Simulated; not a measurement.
SrH2O2 sheet (P3m1):

```
Sr O H
1.0
     4.16225    0.00000    0.00000
     2.08113    3.60462    0.00000
     0.00000    0.00000   29.83762
Sr O H
1 2 2
Direct
  0.66667 0.66667 0.34093
  0.00000 0.00000 0.30019
  0.33333 0.33333 0.36374
  0.00000 0.00000 0.26770
  0.33333 0.33333 0.33092
```

**Question.** How large are the leading components of χ(2) far below the gap, by density functional theory with PBE, without spin-orbit coupling?

**Answer.** By program:

```json
{"component": "xxy", "unnamed code, PBE, with local fields (nm·pm/V)": "1.7"}
{"component": "xxz", "unnamed code, PBE, with local fields (nm·pm/V)": "0.3"}
{"component": "yyy", "unnamed code, PBE, with local fields (nm·pm/V)": "1.7"}
{"component": "yyz", "unnamed code, PBE, with local fields (nm·pm/V)": "0.3"}
{"component": "zzz", "unnamed code, PBE, with local fields (nm·pm/V)": "0.2"}
```

Sizes are given without sign. The space group P3m1 has no centre of inversion. A semilocal gap that is too small makes χ(2) too large.

Note: cells built here by substitution need not match a known phase.

Wall times of the underlying runs (PBE, SrH2O2, 5 atoms, cutoff 420 eV), all on 4 threads of Intel Xeon Platinum 8488C (Sapphire Rapids), shared host:

| run | k-mesh | wall time |
| --- | --- | --- |
| cell relaxation | 8×8×1 | 12 s |
| SCF and bands | 7×7×1 | 5.8 s |
| dielectric response | 7×7×1 | 2.1 min |

[Logs are printed without paths, hosts, clocks, repeated set-up lines and the standing remarks that a program may print on its own settings, such as how far it seeks lower states.]
